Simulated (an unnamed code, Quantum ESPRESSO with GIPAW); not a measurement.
# BeF2: reducing one 19F shielding tensor by hand

A GIPAW calculation (PBEsol, plane-wave PAW, Quantum ESPRESSO with GIPAW in a patched development version; no macroscopic shape term) gives this shielding tensor, in ppm and Cartesian axes, for one F site of BeF2 (atom 1; bound to Be2; site symmetry 1):

```
    343.60      -12.52      -13.00
    -12.25      356.27       15.02
    -12.09       15.78      349.88
```

The cell is the P3_121 form of a database entry, atoms relaxed, static and at 0 K.

Reference lines, from the same functional and files: 19F: δ = (90.6 − σ) / 1.258, zero at CFCl3, fitted to 14 measured values, from BaF2, BaLiF3, CdF2, InF3, K3YF6, KF, LiF, MgF2 and NaF and others, with a scatter of 7.1 ppm r.m.s. (CaF2, LaF3 and ScF3 fall off this line, as semilocal functionals put their cations' empty d or f shells too low, and are left out), on σ without the shape term. Kinds of site that fitted badly were split off after the misses were seen, so the scatter is that of the points kept.

**Task.** Find the isotropic shielding, the principal values, span and skew, and the reduced anisotropy and asymmetry, and turn them into shifts.

1. The isotropic value is a third of the trace: (343.60 + 356.27 + 349.88) / 3 = 349.9 ppm.

2. Line positions depend to first order on the symmetric part alone, (σ + σᵀ)/2. The antisymmetric part, at most 0.5 ppm here, drops out. Less the isotropic value, the symmetric part is

```
     -6.32      -12.38      -12.54
    -12.38        6.35       15.40
    -12.54       15.40       -0.04
```

3. For this traceless matrix D, let p = tr(D²)/6 = 196.0 and q = det(D)/2 = 2645. With φ = arccos(q / p^(3/2)) / 3 = 5.15°, the eigenvalues are 2√p cos(φ + 120°·m): 27.9, -11.8 and -16.1. So σ11 = 333.8, σ22 = 338.1 and σ33 = 377.8 ppm.

4. Span Ω = σ33 − σ11 = 44.0 ppm. Skew κ = 3(σ_iso − σ22)/Ω = 0.80.

5. In the Haeberlen order, zz is the value farthest from σ_iso (377.8), yy the nearest (338.1). The reduced anisotropy is σ_zz − σ_iso = 27.9 ppm and η = (σ_yy − σ_xx)/(σ_zz − σ_iso) = 0.16.

6. On the shift scale δ = (90.6 − σ) / 1.258: δ_iso = -206.2 ppm, δ11 = -193.4, δ22 = -196.9, δ33 = -228.4 ppm. From the shielding alone, a static powder pattern of a rigid site has its edges at δ11 and δ33 and its peak at δ22; dipolar couplings among these abundant spins would blur it. The line's scatter, 7.1 ppm, is the least error to expect on δ_iso. The slope was fitted to isotropic values, so its use on principal values is an assumption.

Measured cost of this study's runs, whether or not they are used above (PBEsol, BeF2, 9 atoms, k-mesh 4×4×3, cutoff 55 Ry), all on 4 MPI ranks of Arm Neoverse V2, shared host:

| program | run | wall time |
| --- | --- | --- |
| Quantum ESPRESSO | SCF | 14 s |
| Quantum ESPRESSO's gipaw.x | NMR shieldings | 1.9 min |

Each time is that of one step. Some steps read the files of earlier runs, which need not all be listed here.

[Banner, clock, file and message-heading lines were taken out of the pw.x and gipaw.x logs.]

[Logs are printed without paths, hosts, clocks, repeated set-up lines and the standing remarks that a program may print on its own settings, such as how far it seeks lower states.]

[Hosts, paths, dates, database ids (printed as entryN), source tags and the programs' standing remarks are cut or masked in the printed files.]

[This study's Quantum ESPRESSO runs used a patched development version (8.0dev).]
